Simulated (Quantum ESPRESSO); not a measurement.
# BN (F-43m): modes at Γ and the response to a field, part 2 of 2

Which modes does BN (F-43m) have at the zone centre?

Quantum ESPRESSO 7.5; DFT LDA, scalar-relativistic, plane waves, PseudoDojo norm-conserving pseudopotentials.

So far. Step 2 (A probe with smearing): A gap of 4.4 eV opens on this mesh, so the crystal is taken as an insulator; the start stands at -14 GPa. Step 4 (Ground state): The cell stands at 0.028 GPa, close enough for phonons.

## Step 5: Zone-centre response

At q = 0 one unit cell holds all displacements; symmetry groups them into irreducible representations that are solved one by one. The response to a field gives ε∞ and the Born charges, which polar modes need.

ph.in

```
phonons
 &inputph
    prefix='x',
    outdir='./tmp',
    fildyn='g.dyn',
    tr2_ph=1.0d-18,
    epsil=.true.,
 /
0.000000000000 0.000000000000 0.000000000000
```

On the command line:

```console
OMP_NUM_THREADS=1 mpirun -n 4 ph.x -nk 4 -in ph.in > ph.out
```

What it wrote:

```text
[banners, grids, parts of the stress and lines that vanish by symmetry left out]
[banner, memory and clock lines left out]
Program PHONON v.7.5

     ./tmp/x.save/

     IMPORTANT: XC functional enforced from input :
     Exchange-correlation= PW
                           (   1   4   0   0   0   0   0)
     Any further DFT definition will be discarded
     Please, verify this is what you really want

     G-vector sticks info

     Reading collected, re-writing distributed wavefunctions in ./tmp/

     Number and degeneracy of irreps per q-point
       N         xq(1)         xq(2)         xq(3)   N irreps
       1   0.000000000   0.000000000   0.000000000       2
        3   3

     Calculation of q =    0.0000000   0.0000000   0.0000000

     phonons

     bravais-lattice index     =            2
     lattice parameter (alat)  =       6.7678  a.u.
     unit-cell volume          =      77.4964 (a.u.)^3
     number of atoms/cell      =            2
     number of atomic types    =            2
     kinetic-energy cut-off    =      92.0000  Ry
     charge density cut-off    =     368.0000  Ry
     convergence threshold     =      1.0E-18
     beta                      =       0.7000
     number of iterations used =            4
     Exchange-correlation= PW
                           (   1   4   0   0   0   0   0)

     celldm(1)=    6.76779  celldm(2)=    0.00000  celldm(3)=    0.00000
     celldm(4)=    0.00000  celldm(5)=    0.00000  celldm(6)=    0.00000

     crystal axes: (cart. coord. in units of alat)
               a(1) = ( -0.5000  0.0000  0.5000 )
               a(2) = (  0.0000  0.5000  0.5000 )
               a(3) = ( -0.5000  0.5000  0.0000 )

     reciprocal axes: (cart. coord. in units 2 pi/alat)
               b(1) = ( -1.0000 -1.0000  1.0000 )
               b(2) = (  1.0000  1.0000  1.0000 )
               b(3) = ( -1.0000  1.0000 -1.0000 )

     Atoms inside the unit cell:

     Cartesian axes

     site n.  atom      mass           positions (alat units)
        1  B      10.8100   tau(    1) = (    0.00000    0.00000    0.00000  )
        2  N      14.0070   tau(    2) = (   -0.75000    0.75000    0.75000  )

     Computing dynamical matrix for
                    q = (   0.0000000   0.0000000   0.0000000 )

     25 Sym.Ops. (with q -> -q+G )

     G cutoff =  426.9551  (   9257 G-vectors)     FFT grid: ( 30, 30, 30)
     number of k points=    72
                       cart. coord. in units 2pi/alat
        k(    1) = (   0.0000000   0.0000000   0.0000000), wk =   0.0011574
        k(    2) = (  -0.0833333   0.0833333  -0.0833333), wk =   0.0092593
        k(    3) = (  -0.1666667   0.1666667  -0.1666667), wk =   0.0092593
        [... further k-points left out ...]

     PseudoPot. # 1 for B  read from file:
     ./pseudo/B.upf
     Pseudo is Norm-conserving + core correction, Zval =  3.0
     Using radial grid of 1498 points,  4 beta functions with:
                l(1) =   0
                l(2) =   0
                l(3) =   1
                l(4) =   1

     PseudoPot. # 2 for N  read from file:
     ./pseudo/N.upf
     Pseudo is Norm-conserving + core correction, Zval =  5.0
     Using radial grid of 1058 points,  4 beta functions with:
                l(1) =   0
                l(2) =   0
                l(3) =   1
                l(4) =   1

     Mode symmetry, T_d (-43m)  point group:

     Electric field:
     Dielectric constant
     Born effective charges as d Force / d E

     Atomic displacements:
     There are    2 irreducible representations

     Representation     1      3 modes -  To be done

     Representation     2      3 modes -  To be done

     Alpha used in Ewald sum =   2.8000

     Electric Fields Calculation

      iter #   1   av.it.:   6.1
      thresh= 1.000E-02 alpha_mix =  0.700 |ddv_scf|^2 =  1.819E-08

      iter #   2   av.it.:  10.8
      thresh= 1.349E-05 alpha_mix =  0.700 |ddv_scf|^2 =  1.798E-10

      iter #   3   av.it.:  11.2
      thresh= 1.341E-06 alpha_mix =  0.700 |ddv_scf|^2 =  9.531E-12

      iter #   4   av.it.:  11.3
      thresh= 3.087E-07 alpha_mix =  0.700 |ddv_scf|^2 =  3.356E-14

      iter #   5   av.it.:  10.5
      thresh= 1.832E-08 alpha_mix =  0.700 |ddv_scf|^2 =  7.849E-17

      iter #   6   av.it.:  10.9
      thresh= 8.860E-10 alpha_mix =  0.700 |ddv_scf|^2 =  5.569E-19

     End of electric fields calculation

          Dielectric constant in cartesian axis

          (       4.506765575      -0.000000000      -0.000000000 )
          (      -0.000000000       4.506765575      -0.000000000 )
          (      -0.000000000      -0.000000000       4.506765575 )

          Effective charges (d Force / dE) in cartesian axis without acoustic sum rule applied (asr)

           atom    1  B     Mean Z*:        1.87837
      Ex  (        1.87837       -0.00000        0.00000 )
      Ey  (       -0.00000        1.87837       -0.00000 )
      Ez  (        0.00000       -0.00000        1.87837 )
           atom    2  N     Mean Z*:       -1.87840
      Ex  (       -1.87840        0.00000       -0.00000 )
      Ey  (        0.00000       -1.87840       -0.00000 )
      Ez  (       -0.00000       -0.00000       -1.87840 )

          Effective charges Sum: Mean:       -0.00003
             -0.00003        0.00000       -0.00000
              0.00000       -0.00003       -0.00000
             -0.00000       -0.00000       -0.00003

          Effective charges (d Force / dE) in cartesian axis with asr applied:
           atom    1  B     Mean Z*:        1.87838
      E*x (        1.87838       -0.00000        0.00000 )
      E*y (       -0.00000        1.87838        0.00000 )
      E*z (        0.00000        0.00000        1.87838 )
           atom    2  N     Mean Z*:       -1.87838
      E*x (       -1.87838        0.00000       -0.00000 )
      E*y (        0.00000       -1.87838       -0.00000 )
      E*z (       -0.00000       -0.00000       -1.87838 )

     Representation #   1 modes #   1   2   3

     Self-consistent Calculation

      iter #   1   av.it.:   7.6
      thresh= 1.000E-02 alpha_mix =  0.700 |ddv_scf|^2 =  8.613E-07

      iter #   2   av.it.:  11.1
      thresh= 9.281E-05 alpha_mix =  0.700 |ddv_scf|^2 =  2.586E-09

      iter #   3   av.it.:  11.1
      thresh= 5.086E-06 alpha_mix =  0.700 |ddv_scf|^2 =  1.810E-10

      iter #   4   av.it.:  11.2
      thresh= 1.345E-06 alpha_mix =  0.700 |ddv_scf|^2 =  9.643E-13

      iter #   5   av.it.:  11.0
      thresh= 9.820E-08 alpha_mix =  0.700 |ddv_scf|^2 =  1.058E-14

      iter #   6   av.it.:  11.0
      thresh= 1.029E-08 alpha_mix =  0.700 |ddv_scf|^2 =  1.751E-17

      iter #   7   av.it.:  10.7
      thresh= 4.184E-10 alpha_mix =  0.700 |ddv_scf|^2 =  9.315E-19

     End of self-consistent calculation

     Convergence has been achieved

     Representation #   2 modes #   4   5   6

     Self-consistent Calculation

      iter #   1   av.it.:   6.4
      thresh= 1.000E-02 alpha_mix =  0.700 |ddv_scf|^2 =  2.639E-08

      iter #   2   av.it.:  11.0
      thresh= 1.625E-05 alpha_mix =  0.700 |ddv_scf|^2 =  5.866E-10

      iter #   3   av.it.:  10.9
      thresh= 2.422E-06 alpha_mix =  0.700 |ddv_scf|^2 =  1.133E-11

      iter #   4   av.it.:  10.9
      thresh= 3.366E-07 alpha_mix =  0.700 |ddv_scf|^2 =  2.363E-13

      iter #   5   av.it.:  10.9
      thresh= 4.861E-08 alpha_mix =  0.700 |ddv_scf|^2 =  6.257E-16

      iter #   6   av.it.:  11.6
      thresh= 2.501E-09 alpha_mix =  0.700 |ddv_scf|^2 =  1.115E-18

      iter #   7   av.it.:  10.6
      thresh= 1.056E-10 alpha_mix =  0.700 |ddv_scf|^2 =  8.313E-20

     End of self-consistent calculation

     Convergence has been achieved

     Number of q in the star =    1
     List of q in the star:
          1   0.000000000   0.000000000   0.000000000

          Dielectric constant in cartesian axis

          (       4.506765575      -0.000000000      -0.000000000 )
          (      -0.000000000       4.506765575      -0.000000000 )
          (      -0.000000000      -0.000000000       4.506765575 )

          Effective charges (d Force / dE) in cartesian axis without acoustic sum rule applied (asr)

           atom    1  B     Mean Z*:        1.87837
      Ex  (        1.87837       -0.00000        0.00000 )
      Ey  (       -0.00000        1.87837       -0.00000 )
      Ez  (        0.00000       -0.00000        1.87837 )
           atom    2  N     Mean Z*:       -1.87840
      Ex  (       -1.87840        0.00000       -0.00000 )
      Ey  (        0.00000       -1.87840       -0.00000 )
      Ez  (       -0.00000       -0.00000       -1.87840 )

          Effective charges Sum: Mean:       -0.00003
             -0.00003        0.00000       -0.00000
              0.00000       -0.00003       -0.00000
             -0.00000       -0.00000       -0.00003

          Effective charges (d Force / dE) in cartesian axis with asr applied:
           atom    1  B     Mean Z*:        1.87838
      E*x (        1.87838       -0.00000        0.00000 )
      E*y (       -0.00000        1.87838        0.00000 )
      E*z (        0.00000        0.00000        1.87838 )
           atom    2  N     Mean Z*:       -1.87838
      E*x (       -1.87838        0.00000       -0.00000 )
      E*y (        0.00000       -1.87838       -0.00000 )
      E*z (       -0.00000       -0.00000       -1.87838 )

     Diagonalizing the dynamical matrix

     q = (    0.000000000   0.000000000   0.000000000 )

 **************************************************************************
     freq (    1) =      -0.069484 [THz] =      -2.317753 [cm-1]
     freq (    2) =      -0.069484 [THz] =      -2.317753 [cm-1]
     freq (    3) =      -0.069484 [THz] =      -2.317753 [cm-1]
     freq (    4) =      32.036583 [THz] =    1068.625394 [cm-1]
     freq (    5) =      32.036583 [THz] =    1068.625394 [cm-1]
     freq (    6) =      32.036583 [THz] =    1068.625394 [cm-1]
 **************************************************************************

     Mode symmetry, T_d (-43m)  point group:

     freq (   1-   3) =         -2.3  [cm-1]   --> T_2  G_15 P_4   I+R
     freq (   4-   6) =       1068.6  [cm-1]   --> T_2  G_15 P_4   I+R
```

It took 25 s on 4 MPI ranks of Arm Neoverse V2, shared host.

Numbers from this step:

```yaml
miss_of_the_charge_sum_rule: 3.00e-5 e
largest_acoustic_frequency_at_the_zone_centre_before_the_sum_rule: -2.32 cm⁻¹
highest_optical_zone_centre_mode_no_lo_to_term: 1069 cm⁻¹
lowest_optical_zone_centre_mode: 1069 cm⁻¹
mean_high_frequency_dielectric_constant: 4.507
largest_born_charge_in_size_third_of_the_trace: 1.878 e
```

Born charge (rows field, columns displacement), before the sum rule (e), principal values of the symmetric part by kind of site:

```csv
atom,atoms with these values,low,middle,high,mean
B1,1,1.88,1.88,1.88,1.88
N2,1,-1.88,-1.88,-1.88,-1.88
```

In full for B1:

```
1.88 0.00 0.00
0.00 1.88 0.00
0.00 0.00 1.88
```

High-frequency dielectric tensor:

```
4.51 0.00 0.00
0.00 4.51 0.00
0.00 0.00 4.51
```

The acoustic modes at Γ come out as far as 2.3 cm⁻¹ from zero, where they should vanish, a small numerical error; the Born charges miss their sum rule by 3.0e-5 e, which is good.

## Step 6: Modes with the sum rule

A rigid shift of the crystal must cost nothing, but grids and finite bases break this; the acoustic sum rule is imposed before the matrix is diagonalised again. With Born charges the intensities follow, and the static dielectric tensor.

dynmat.in

```
 &input
    fildyn='g.dyn',
    asr='simple',
    fileig='dynmat.eig',
    lperm=.true.,
 /
```

On the command line:

```console
dynmat.x -in dynmat.in > dynmat.out
```

What it wrote:

```text
[banner, memory and clock lines left out]
Program DYNMAT v.7.5

     Reading Dynamical Matrix from file g.dyn
     ...Force constants read
     ...epsilon and Z* read
     A direction for q was not specified:TO-LO splitting will be absent

     Polarizability (A^3 units)
     multiply by 0.461059 for Clausius-Mossotti correction
         3.204657   -0.000000   -0.000000
        -0.000000    3.204657   -0.000000
        -0.000000   -0.000000    3.204657

     IR activities are in (D/A)^2/amu units

# mode   [cm-1]    [THz]      IR
    1      0.00    0.0000    0.0000
    2      0.00    0.0000    0.0000
    3      0.00    0.0000    0.0000
    4   1068.63   32.0366   13.3418
    5   1068.63   32.0366   13.3418
    6   1068.63   32.0366   13.3418

Electronic dielectric permittivity tensor (relative, adimensional)
         4.506766   -0.000000   -0.000000
        -0.000000    4.506766   -0.000000
        -0.000000   -0.000000    4.506766

 ... with zone-center polar mode contributions
         6.676626    0.000000    0.000000
         0.000000    6.676626    0.000000
         0.000000    0.000000    6.676626
```

Wall time 0.47 s (1 thread).

Numbers from this step:

| Item | Value |
| --- | --- |
| mean static dielectric constant | 6.677 |

Unit eigenvectors of the mass-weighted matrix after the sum rule; no LO-TO term. Modes at Γ, with each element's share of the kinetic energy:

| mode | frequency (cm⁻¹) | symmetry | B % | N % |
| --- | --- | --- | --- | --- |
| 1 | 0.0 | acoustic | 44 | 56 |
| 2 | 0.0 | acoustic | 44 | 56 |
| 3 | 0.0 | acoustic | 44 | 56 |
| 4 | 1068.6 | T2 | 56 | 44 |
| 5 | 1068.6 | T2 | 56 | 44 |
| 6 | 1068.6 | T2 | 56 | 44 |

Displacements in mode 5 (1068.6 cm⁻¹), the largest set to 1:
```
B1   0.00  0.00  1.00
N2   0.00  0.00 -0.77
```

Degenerate modes summed, no LO-TO term. Lines of the infrared spectrum (strongest = 100):

```csv
position (cm⁻¹),lines merged,label,"IR intensity, relative"
1069,3,T2,100
```

Static dielectric tensor (ions relaxed, fixed cell):

```
6.68 0.00 0.00
0.00 6.68 0.00
0.00 0.00 6.68
```

The rule moves no optical mode by more than 0.1 cm⁻¹.

## Step 7: Modes along a direction of q (1 0 0)

A longitudinal polar mode sets up a macroscopic field that stiffens it; the term hangs on the direction from which q goes to zero.

dynmat.in

```
 &input
    fildyn='g.dyn',
    asr='simple',
    fileig='dynmat.eig',
    q(1)=1.0,
    q(2)=0.0,
    q(3)=0.0,
 /
```

On the command line:

```console
dynmat.x -in dynmat.in > dynmat.out
```

What it wrote:

```text
[banner, memory and clock lines left out]
Program DYNMAT v.7.5

     Reading Dynamical Matrix from file g.dyn
     ...Force constants read
     ...epsilon and Z* read

     Polarizability (A^3 units)
     multiply by 0.461059 for Clausius-Mossotti correction
         3.204657   -0.000000   -0.000000
        -0.000000    3.204657   -0.000000
        -0.000000   -0.000000    3.204657

     IR activities are in (D/A)^2/amu units

# mode   [cm-1]    [THz]      IR
    1     -0.00   -0.0000    0.0000
    2      0.00    0.0000    0.0000
    3      0.00    0.0000    0.0000
    4   1068.63   32.0366   13.3418
    5   1068.63   32.0366   13.3418
    6   1300.69   38.9936   13.3418
```

It took 0.46 s on 1 thread.

This step gave:

| Quantity | Value |
| --- | --- |
| highest mode moved by the LO-TO term | 1301 cm⁻¹ |

Zone-centre frequencies as printed; negative means imaginary. Modes:

```csv
mode,frequency (cm⁻¹)
1,0
2,0
3,0
4,1069
5,1069
6,1301
```

The field moves one mode, from 1069 to 1301 cm⁻¹; the others stay.

## Step 8: What came out

```
volume per atom                                                        : 5.74 Å³
gap on the k-mesh                                                      : 4.46 eV
highest optical zone-centre mode (no LO-TO term)                       : 1069 cm⁻¹
highest mode moved by the LO-TO term                                   : 1301 cm⁻¹
mean high-frequency dielectric constant                                : 4.51
largest Born charge in size (third of the trace)                       : 1.88 e
mean static dielectric constant                                        : 6.68
imaginary optical modes at the zone centre (no q mesh in this session) : none
```

In words: At the LDA level the optical modes of BN (F-43m) at the zone centre (no LO-TO term) lie at 1069 cm⁻¹. Along the directions run, the highest mode that the macroscopic field moves lies at 1301 cm⁻¹. Lattice motion raises the mean dielectric constant from 4.507 to 6.677. The Lyddane-Sachs-Teller relation holds: (ωLO/ωTO)² is 1.48 and ε₀/ε∞ is 1.48. These are harmonic frequencies at zero temperature: anharmonic shifts and linewidths and thermal expansion are left out. The structure comes from a database and need not be the phase that is stable at ambient conditions.

[Host names and launcher messages were left out of these logs when they were recorded.]

[Logs are printed without paths, hosts, clocks, repeated set-up lines and the standing remarks that a program may print on its own settings, such as how far it seeks lower states.]

[Hosts, paths, dates, database ids (printed as entryN), source tags and the programs' standing remarks are cut or masked in the printed files.]
